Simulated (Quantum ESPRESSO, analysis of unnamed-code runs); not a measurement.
# LiCl (Fm-3m):H_i (+1), modes by finite differences (Quantum ESPRESSO)

Aim: the highest vibrational modes at H_i in LiCl (Fm-3m), charge +1, from forces under small displacements. Model: a cell of 54 host atoms with 1 H put in.

Calculated with Quantum ESPRESSO 7.5; Quantum ESPRESSO plane-wave DFT, PBE, GBRV 1.5 PBE potentials; relaxation and finite-displacement force constants of a defect supercell.

### 1. Starting point

The cell holds 55 atoms: 27 Li, 27 Cl and 1 H. Its edges and angles: a = 10.921 Å, b = 10.921 Å, c = 10.921 Å, α = 60.0°, β = 60.0°, γ = 60.0°. It derives from LiCl. Nearest the centre at fractional (0.417, 0.583, 0.583): H55 at 0.03 Å, Li35 at 1.29 Å, Cl28 at 1.29 Å, Cl34 at 2.85 Å, Cl16 at 2.86 Å, Li47 at 2.87 Å, Li51 at 2.88 Å, Li29 at 2.88 Å. The cell carries charge +1.

The host's cell was relaxed beforehand at this level; the supercell's shortest repeat is 10.9 Å, and it is sampled at the zone centre.

### 2. Relaxation

Harmonic modes want a structure without forces; the start is slightly displaced and has no symmetry.

pw.in

```
&CONTROL
  calculation = 'relax'
  prefix = 'pwscf'
  outdir = './tmp'
  pseudo_dir = './pseudo'
  tprnfor = .true.
  disk_io = 'low'
  nstep = 90
  forc_conv_thr = 0.00047
  etot_conv_thr = 0.0001
/
&SYSTEM
  ibrav = 0
  nat = 55
  ntyp = 3
  ecutwfc = 45
  ecutrho = 360
  nbnd = 143
  occupations = 'smearing'
  smearing = 'fd'
  degauss = 0.00073499
  tot_charge = 1
  nosym = .true.
/
&ELECTRONS
  conv_thr = 6d-08
  electron_maxstep = 100
  mixing_beta = 0.5
/
&IONS
  ion_dynamics = 'bfgs'
/
ATOMIC_SPECIES
Li     6.9400 li_pbe_v1.4.uspp.F.UPF
Cl    35.4500 cl_pbe_v1.4.uspp.F.UPF
H      1.0080 h_pbe_v1.4.uspp.F.UPF
CELL_PARAMETERS angstrom
   0.0000000000    7.7220489929    7.7220489929
   7.7220489929    0.0000000000    7.7220489929
   7.7220489929    7.7220489929    0.0000000000
ATOMIC_POSITIONS crystal
Li     0.0000227053   -0.0005552152    0.0005576048
Cl     0.1661269212    0.1652801490    0.1663232189
Li     0.0007652099   -0.0017213160    0.3351714776
Cl     0.1680916809    0.1659349017    0.4995264989
Li    -0.0010345060    0.0009776846    0.6658937481
Cl     0.1642413387    0.1682030808    0.8331475385
Li    -0.0011946797    0.3309504619   -0.0013102340
Cl     0.1659274610    0.5012661339    0.1649438707
Li    -0.0027781892    0.3312227429    0.3357484111
Cl     0.1672528138    0.4996339544    0.4993196403
Li     0.0000717395    0.3313608307    0.6656668964
Cl     0.1676983241    0.4973997149    0.8343624605
Li     0.0003237267    0.6652093022    0.0013941914
Cl     0.1669443920    0.8331795034    0.1666035167
Li     0.0025835301    0.6667226369    0.3308977048
Cl     0.1691199159    0.8311119281    0.4992160928
Li     0.0033062598    0.6648410885    0.6672461953
Cl     0.1684639501    0.8326562635    0.8316807969
Li     0.3341153554   -0.0009112313    0.0005445240
Cl     0.5000928634    0.1652613363    0.1693681185
Li     0.3328096597    0.0007708912    0.3329570368
Cl     0.5003998585    0.1658856995    0.4984748541
Li     0.3322872350   -0.0015248407    0.6699373468
Cl     0.4994649665    0.1633314454    0.8351249700
Li     0.3349095645    0.3341988407   -0.0017652100
Cl     0.4986546383    0.5006294069    0.1673764197
Li     0.3346403373    0.3311948953    0.3349857694
Cl     0.5005201006    0.4992453040    0.5001648000
Li     0.3324317225    0.3342125638    0.6654042136
Cl     0.5021977303    0.4990708873    0.8334007941
Li     0.3336758478    0.6656639592    0.0009558088
Cl     0.4995394905    0.8349270570    0.1671166876
Li     0.3332841584    0.6634365226    0.3340559307
Cl     0.5008070311    0.8307782022    0.4986015258
Li     0.3345463993    0.6638379870    0.6698140171
Cl     0.5012843361    0.8330066704    0.8324479923
Li     0.6673202549    0.0007109388   -0.0010536057
Cl     0.8317475190    0.1680986721    0.1662445764
Li     0.6658605992    0.0013108023    0.3320910754
Cl     0.8352979373    0.1650764696    0.4999236255
Li     0.6658906958    0.0005455725    0.6662945711
Cl     0.8345271667    0.1661776459    0.8299417527
Li     0.6678604034    0.3287478224    0.0004507916
Cl     0.8325337614    0.5023127540    0.1658238694
Li     0.6662600673    0.3361663912    0.3307546468
Cl     0.8316031303    0.5011981235    0.5016023777
Li     0.6669418217    0.3351921717    0.6644972884
Cl     0.8330404109    0.4987519524    0.8335268190
Li     0.6672546750    0.6685205024   -0.0030699762
Cl     0.8344340779    0.8322584717    0.1674422148
Li     0.6664796896    0.6657654007    0.3328857276
Cl     0.8326698297    0.8334142421    0.4999345517
Li     0.6688284501    0.6677178729    0.6629375934
Cl     0.8332891084    0.8340328111    0.8313299920
H      0.4136854549    0.5859094936    0.5834901180
K_POINTS gamma
```

On the command line:

```
$ OMP_NUM_THREADS=1 mpirun -n 4 pw.x -in pw.in > pw.out
```

What it wrote:

```text
[shortened: banners, details of potentials and solvers, and blank lines are left out]
     gamma-point specific algorithms are used
     bravais-lattice index     =            0
     lattice parameter (alat)  =      20.6370  a.u.
     unit-cell volume          =    6214.7585 (a.u.)^3
     number of atoms/cell      =           55
     number of atomic types    =            3
     number of electrons       =       270.00
     number of Kohn-Sham states=          143
     kinetic-energy cutoff     =      45.0000  Ry
     charge density cutoff     =     360.0000  Ry
     scf convergence threshold =      6.0E-08
     mixing beta               =       0.5000
     number of iterations used =            8  plain     mixing
     energy convergence thresh.=      1.0E-04
     force convergence thresh. =      4.7E-04
     Exchange-correlation=  SLA  PW   PBX  PBC
                           (   1   4   3   4   0   0   0)
     nstep                     =           90
     crystal axes: (cart. coord. in units of alat)
               a(1) = (   0.000000   0.707107   0.707107 )
               a(2) = (   0.707107   0.000000   0.707107 )
               a(3) = (   0.707107   0.707107   0.000000 )
     PseudoPot. # 1 for Li read from file:
     li_pbe_v1.4.uspp.F.UPF
     Pseudo is Ultrasoft, Zval =  3.0
     PseudoPot. # 2 for Cl read from file:
     cl_pbe_v1.4.uspp.F.UPF
     Pseudo is Ultrasoft + core correction, Zval =  7.0
[...]
PseudoPot. # 3 for H  read from file:
     h_pbe_v1.4.uspp.F.UPF
     Pseudo is Ultrasoft, Zval =  1.0
     atomic species   valence    mass     pseudopotential
     Li                3.00     6.94000     Li( 1.00)
     Cl                7.00    35.45000     Cl( 1.00)
     H                 1.00     1.00800     H ( 1.00)
     No symmetry found
     site n.     atom                  positions (alat units)
         1        Li     tau(   1) = (   0.0000017   0.0004103  -0.0003765  )
         2        Cl     tau(   2) = (   0.2344790   0.2350777   0.2343402  )
         3        Li     tau(   3) = (   0.2357849   0.2375431  -0.0006761  )
         4        Cl     tau(   4) = (   0.4705523   0.4720773   0.2361925  )
[...]
number of k points=     1  Fermi-Dirac smearing, width (Ry)=  0.0007
                       cart. coord. in units 2pi/alat
        k(    1) = (   0.0000000   0.0000000   0.0000000), wk =   2.0000000
     Dense  grid:   358371 G-vectors     FFT dimensions: ( 125, 125, 125)
     Smooth grid:   126654 G-vectors     FFT dimensions: (  90,  90,  90)
     starting charge     258.8297, renormalised to     270.0000
     Self-consistent Calculation
     iteration #  1     ecut=    45.00 Ry     beta= 0.50
     total energy              =   -1297.87751125 Ry
     estimated scf accuracy    <       0.64693019 Ry
     iteration #  2     ecut=    45.00 Ry     beta= 0.50
     total energy              =   -1297.91753958 Ry
     estimated scf accuracy    <       0.10610769 Ry
     iteration #  3     ecut=    45.00 Ry     beta= 0.50
     total energy              =   -1297.92699619 Ry
     estimated scf accuracy    <       0.01281704 Ry
[...]
estimated scf accuracy    <       0.00000561 Ry
     iteration #  8     ecut=    45.00 Ry     beta= 0.50
     total energy              =   -1297.93268712 Ry
     estimated scf accuracy    <       0.00000068 Ry
     iteration #  9     ecut=    45.00 Ry     beta= 0.50
     total energy              =   -1297.93268736 Ry
     estimated scf accuracy    <       0.00000007 Ry
     iteration # 10     ecut=    45.00 Ry     beta= 0.50
     End of self-consistent calculation
          k = 0.0000 0.0000 0.0000 ( 15708 PWs)   bands (ev):
   -43.5725 -42.5865 -42.3759 -42.3684 -42.3086 -42.2854 -41.7943 -41.7783
   -41.7646 -41.7266 -41.7205 -41.7180 -41.7172 -41.7168 -41.7161 -41.7148
   -41.7130 -41.7092 -41.7074 -41.7000 -41.6882 -41.6811 -41.6747 -41.6584
   -41.6538 -41.6379 -41.6118 -15.9655 -11.6480 -11.4153 -11.4145 -11.3711
[...]
the Fermi energy is     2.3121 ev
!    total energy              =   -1297.93268742 Ry
     estimated scf accuracy    <       0.00000001 Ry
     smearing contrib. (-TS)   =       0.00000000 Ry
     internal energy E=F+TS    =   -1297.93268742 Ry
     The total energy is F=E-TS. E is the sum of the following terms:
     one-electron contribution =    -292.40263844 Ry
     hartree contribution      =     209.28566638 Ry
     xc contribution           =    -349.43298391 Ry
     ewald contribution        =    -865.38273145 Ry
     convergence has been achieved in  10 iterations
     Forces acting on atoms (cartesian axes, Ry/au):
     atom    1 type  1   force =     0.00049106    0.00016435   -0.00026542
     atom    2 type  2   force =     0.00220915    0.00033256    0.00071348
     atom    3 type  1   force =    -0.00411662   -0.00544931    0.00003982
     atom    4 type  2   force =    -0.00032528   -0.00102925   -0.00074942
[...]
Total force =     0.275301     Total SCF correction =     0.000371
     BFGS Geometry Optimization
     Energy error            =      7.6E-02 Ry
     Gradient error          =      1.9E-01 Ry/Bohr
     number of scf cycles    =   1
     number of bfgs steps    =   0
     energy             new  =   -1297.9326874180 Ry
     new trust radius        =       0.1930187811 bohr
     new conv_thr            =       0.0000000600 Ry
ATOMIC_POSITIONS (crystal)
Li               0.0000024167       -0.0005531151        0.0005891560
Cl               0.1660870683        0.1653688951        0.1663858617
Li               0.0007209108       -0.0016742882        0.3348423458
Cl               0.1680418817        0.1659333448        0.4995057653
[...]
Self-consistent Calculation
[...]
k = 0.0000 0.0000 0.0000 ( 15708 PWs)   bands (ev):
[...]
the Fermi energy is     2.4578 ev
!    total energy              =   -1298.11939889 Ry
[...]
convergence has been achieved in   6 iterations
     Forces acting on atoms (cartesian axes, Ry/au):
[...]
Total force =     0.002183     Total SCF correction =     0.000023
[...]
number of scf cycles    =  60
     number of bfgs steps    =  59
     energy             old  =   -1298.1193787534 Ry
     energy             new  =   -1298.1193988873 Ry
     CASE: energy            _new < energy            _old
     new trust radius        =       0.0139521598 bohr
[...]
ATOMIC_POSITIONS (crystal)
[...]
Self-consistent Calculation
     iteration #  1     ecut=    45.00 Ry     beta= 0.50
     total energy              =   -1298.11941671 Ry
     estimated scf accuracy    <       0.00001049 Ry
     iteration #  2     ecut=    45.00 Ry     beta= 0.50
     total energy              =   -1298.11941840 Ry
     estimated scf accuracy    <       0.00000110 Ry
     iteration #  3     ecut=    45.00 Ry     beta= 0.50
     total energy              =   -1298.11941864 Ry
     estimated scf accuracy    <       0.00000020 Ry
     iteration #  4     ecut=    45.00 Ry     beta= 0.50
     total energy              =   -1298.11941870 Ry
     estimated scf accuracy    <       0.00000003 Ry
     iteration #  5     ecut=    45.00 Ry     beta= 0.50
     total energy              =   -1298.11941871 Ry
     estimated scf accuracy    <          2.2E-09 Ry
     iteration #  6     ecut=    45.00 Ry     beta= 0.50
     End of self-consistent calculation
          k = 0.0000 0.0000 0.0000 ( 15708 PWs)   bands (ev):
   -41.9881 -41.9785 -41.9576 -41.9471 -41.9324 -41.9311 -41.8829 -41.8615
   -41.8584 -41.8577 -41.8569 -41.8346 -41.8342 -41.8338 -41.8330 -41.8235
   -41.8179 -41.8052 -41.8051 -41.8030 -41.8023 -41.8022 -41.8016 -41.8013
   -41.8005 -41.7602 -41.7592 -12.8547 -11.9118 -11.6674 -11.3779 -11.3483
[...]
the Fermi energy is     2.4573 ev
!    total energy              =   -1298.11941871 Ry
     estimated scf accuracy    <          2.3E-10 Ry
     smearing contrib. (-TS)   =       0.00000000 Ry
     internal energy E=F+TS    =   -1298.11941871 Ry
     The total energy is F=E-TS. E is the sum of the following terms:
     one-electron contribution =    -294.66139641 Ry
     hartree contribution      =     210.63859061 Ry
     xc contribution           =    -349.51054928 Ry
     ewald contribution        =    -864.58606364 Ry
     convergence has been achieved in   6 iterations
     Forces acting on atoms (cartesian axes, Ry/au):
     atom    1 type  1   force =    -0.00026810    0.00012993    0.00002544
     atom    2 type  2   force =     0.00009955   -0.00003378    0.00021068
     atom    3 type  1   force =    -0.00002430    0.00021104   -0.00009236
     atom    4 type  2   force =     0.00016836   -0.00003152    0.00017629
[...]
Total force =     0.001905     Total SCF correction =     0.000027
     Energy error            =      2.0E-05 Ry
     Gradient error          =      4.2E-04 Ry/Bohr
     bfgs converged in  61 scf cycles and  60 bfgs steps
     (criteria: energy <  1.0E-04 Ry, force <  4.7E-04 Ry/Bohr)
     End of BFGS Geometry Optimization
     Final energy             =   -1298.1194187128 Ry
Begin final coordinates
ATOMIC_POSITIONS (crystal)
Li               0.0004923229       -0.0008870155        0.0013759057
Cl               0.1665530428        0.1586455284        0.1730253586
Li              -0.0104829231        0.0104479949        0.3205396482
Cl               0.1666535282        0.1586491449        0.5038044669
[...]
End final coordinates
   JOB DONE.
```

It took 25 min on 4 MPI ranks of Arm Neoverse V2, shared host; peak memory 2 GiB; 1.7 h of CPU time.

Relaxation path (22 of 61):

| step | energy less that of the first step (eV) |
| --- | --- |
| 0 | 0.0000 |
| 3 | -1.7275 |
| 6 | -1.9788 |
| 9 | -2.0632 |
| 11 | -2.0890 |
| 14 | -2.1171 |
| 17 | -2.1488 |
| 20 | -2.2166 |
| 23 | -2.2962 |
| 26 | -2.3688 |
| 29 | -2.4337 |
| 31 | -2.4809 |
| 34 | -2.5125 |
| 37 | -2.5259 |
| 40 | -2.5308 |
| 43 | -2.5340 |
| 46 | -2.5357 |
| 49 | -2.5374 |
| 51 | -2.5379 |
| 54 | -2.5392 |
| 57 | -2.5399 |
| 60 | -2.5406 |

The atoms that moved most (Å):

| atom | dx | dy | dz | length |
| --- | --- | --- | --- | --- |
| H55 | -0.055 | -1.214 | -0.002 | 1.215 |
| Li35 | 0.302 | 0.283 | 0.010 | 0.414 |
| Li33 | -0.277 | -0.288 | 0.022 | 0.400 |
| Cl16 | -0.195 | 0.224 | -0.006 | 0.297 |
| Cl28 | 0.156 | -0.145 | -0.005 | 0.213 |
| Li47 | 0.025 | 0.209 | -0.017 | 0.211 |
| Li5 | 0.196 | 0.051 | -0.001 | 0.203 |
| Li3 | -0.019 | -0.200 | 0.007 | 0.201 |

From the first step to the last the energy fell by 2.541 eV, and the largest move was 1.21 Å (H55).

### 3. Displaced atoms

Forces at +u and −u give one row of force constants by a central difference; the threshold is tighter, since small differences of forces are read.

5 atoms, the light atom and those nearest to it (Cl16, Cl28, Li33, Li35 and H55) are moved by ±0.015 Å along x, y and z, one at a time: 30 runs. The first:

pw.in

```
&CONTROL
  calculation = 'scf'
  prefix = 'pwscf'
  outdir = './tmp'
  pseudo_dir = './pseudo'
  tprnfor = .true.
  disk_io = 'low'
/
&SYSTEM
  ibrav = 0
  nat = 55
  ntyp = 3
  ecutwfc = 45
  ecutrho = 360
  nbnd = 143
  occupations = 'smearing'
  smearing = 'fd'
  degauss = 0.00073499
  tot_charge = 1
  nosym = .true.
/
&ELECTRONS
  conv_thr = 1d-09
  electron_maxstep = 100
  mixing_beta = 0.5
  startingpot = 'file'
  startingwfc = 'file'
/
ATOMIC_SPECIES
Li     6.9400 li_pbe_v1.4.uspp.F.UPF
Cl    35.4500 cl_pbe_v1.4.uspp.F.UPF
H      1.0080 h_pbe_v1.4.uspp.F.UPF
CELL_PARAMETERS angstrom
   0.0000000000    7.7220489929    7.7220489929
   7.7220489929    0.0000000000    7.7220489929
   7.7220489929    7.7220489929    0.0000000000
ATOMIC_POSITIONS crystal
Li     0.0004923229   -0.0008870155    0.0013759057
Cl     0.1665530428    0.1586455284    0.1730253586
[... 9 atom lines left out ...]
Cl     0.1685375211    0.4971478732    0.8384704268
[... 3 atom lines left out ...]
Cl     0.1949332690    0.8045334160    0.5024399026
[... 11 atom lines left out ...]
Cl     0.4807102289    0.5184468011    0.5011669135
[... 5 atom lines left out ...]
Cl     0.5024105919    0.8309251007    0.5044369106
Li     0.3340037400    0.6657262681    0.7069914540
[... 19 atom lines left out ...]
H      0.3385369908    0.6608145332    0.5014767409
K_POINTS gamma
```

What it wrote:

```text
[shortened: banners, details of potentials and solvers, and blank lines are left out]
[banner, memory and clock lines left out]
     gamma-point specific algorithms are used
     bravais-lattice index     =            0
     lattice parameter (alat)  =      20.6370  a.u.
     unit-cell volume          =    6214.7585 (a.u.)^3
     number of atoms/cell      =           55
     number of atomic types    =            3
     number of electrons       =       270.00
     number of Kohn-Sham states=          143
     kinetic-energy cutoff     =      45.0000  Ry
     charge density cutoff     =     360.0000  Ry
     scf convergence threshold =      1.0E-09
     mixing beta               =       0.5000
     number of iterations used =            8  plain     mixing
     Exchange-correlation=  SLA  PW   PBX  PBC
                           (   1   4   3   4   0   0   0)
     crystal axes: (cart. coord. in units of alat)
               a(1) = (   0.000000   0.707107   0.707107 )
[...]
The initial density is read from file :
     ./tmp/pwscf.save/charge-density
     Self-consistent Calculation
     iteration #  1     ecut=    45.00 Ry     beta= 0.50
     total energy              =   -1298.11556038 Ry
     estimated scf accuracy    <       0.01531231 Ry
     iteration #  2     ecut=    45.00 Ry     beta= 0.50
[...]
total energy              =   -1298.11938002 Ry
     estimated scf accuracy    <       0.00000003 Ry
     iteration # 10     ecut=    45.00 Ry     beta= 0.50
[...]
k = 0.0000 0.0000 0.0000 ( 15708 PWs)   bands (ev):
   -41.9950 -41.9757 -41.9606 -41.9500 -41.9290 -41.9254 -41.8828 -41.8645
[...]
the Fermi energy is     2.4563 ev
!    total energy              =   -1298.11938003 Ry
     estimated scf accuracy    <          4.0E-10 Ry
[...]
convergence has been achieved in  10 iterations
     Forces acting on atoms (cartesian axes, Ry/au):
     atom    1 type  1   force =    -0.00030591    0.00012115    0.00002562
[...]
Total force =     0.004771     Total SCF correction =     0.000066
```

It took 31 s on 4 MPI ranks; peak memory 1.8 GiB; 2 min of CPU time.

Force on H55 when it is itself moved (eV/Å):

| move | Fx | Fy | Fz |
| --- | --- | --- | --- |
| −x | 0.0573 | -0.0107 | -0.0003 |
| +x | -0.0449 | -0.0058 | -0.0003 |
| −y | 0.0037 | 0.0428 | -0.0003 |
| +y | 0.0086 | -0.0593 | -0.0003 |
| −z | 0.0061 | -0.0082 | 0.0288 |
| +z | 0.0061 | -0.0082 | -0.0294 |

The 30 runs took 14 min together.

### 4. The modes

The force constants among the moved atoms are symmetrised, corrected on the diagonal by the sum over all atoms, weighted by the masses and diagonalised.

Frequencies (cm⁻¹): 69, 108, 113, 118, 121, 162, 163, 290, 294, 309, 333, 343, 731, 944, 1001.

The highest, neighbours within 1.3 cm⁻¹ together:

| mode (cm⁻¹) | modes | mostly on | share |
| --- | --- | --- | --- |
| 1001 | 1 | H55 | 0.96 |
| 944 | 1 | H55 | 0.98 |
| 731 | 1 | H55 | 0.98 |
| 343 | 1 | 2 Cl atoms | 0.92 |
| 333 | 1 | 2 Li atoms | 0.92 |
| 309 | 1 | 2 Li atoms | 1.00 |
| 294 | 1 | 2 Li atoms | 0.97 |
| 290 | 1 | 2 Li atoms | 0.98 |

With one mass changed (modes that lie mostly on that atom and can be followed):

| atom | new mass (u) | mode (cm⁻¹) | with the new mass (cm⁻¹) | old over new |
| --- | --- | --- | --- | --- |
| H55 | 2.014 | 1001 | 723 | 1.385 |
| H55 | 2.014 | 944 | 675 | 1.398 |
| H55 | 2.014 | 730 | 522 | 1.400 |

### 5. Results

```yaml
atoms_displaced: 5
highest_modes: 1001, 944, 731, 343 cm⁻¹
highest_mode_lies_on: H55, share 0.96
```

What this shows: The highest mode lies at 1001 cm⁻¹, with a share of 0.96 on H55. In the relaxed cell the nearest neighbours of H55 are Cl28 at 1.55 Å, Cl16 at 1.56 Å and Li33 at 2.24 Å. A mass of 2.01 u on H55 moves the 1001 cm⁻¹ mode to 723 cm⁻¹, a ratio of 1.385 against 1.414 for the atom alone on a fixed wall. The host's spectrum isn't part of this session; modes inside it are discrete here only because the other atoms are held. The runs told in this session's steps took 39 min of wall time together, on 4 MPI ranks. Limits: harmonic modes at zero temperature, one cell at the zone centre, and PBE's own bond lengths, which move frequencies by a few per cent; hydrogen in a bridge or a short hydrogen bond is strongly anharmonic, and modes on the outer displaced atoms depend on the cut.

[Logs are printed without paths, hosts, clocks, repeated set-up lines and the standing remarks that a program may print on its own settings, such as how far it seeks lower states.]

[Hosts, paths, dates, database ids (printed as entryN), source tags and the programs' standing remarks are cut or masked in the printed files.]
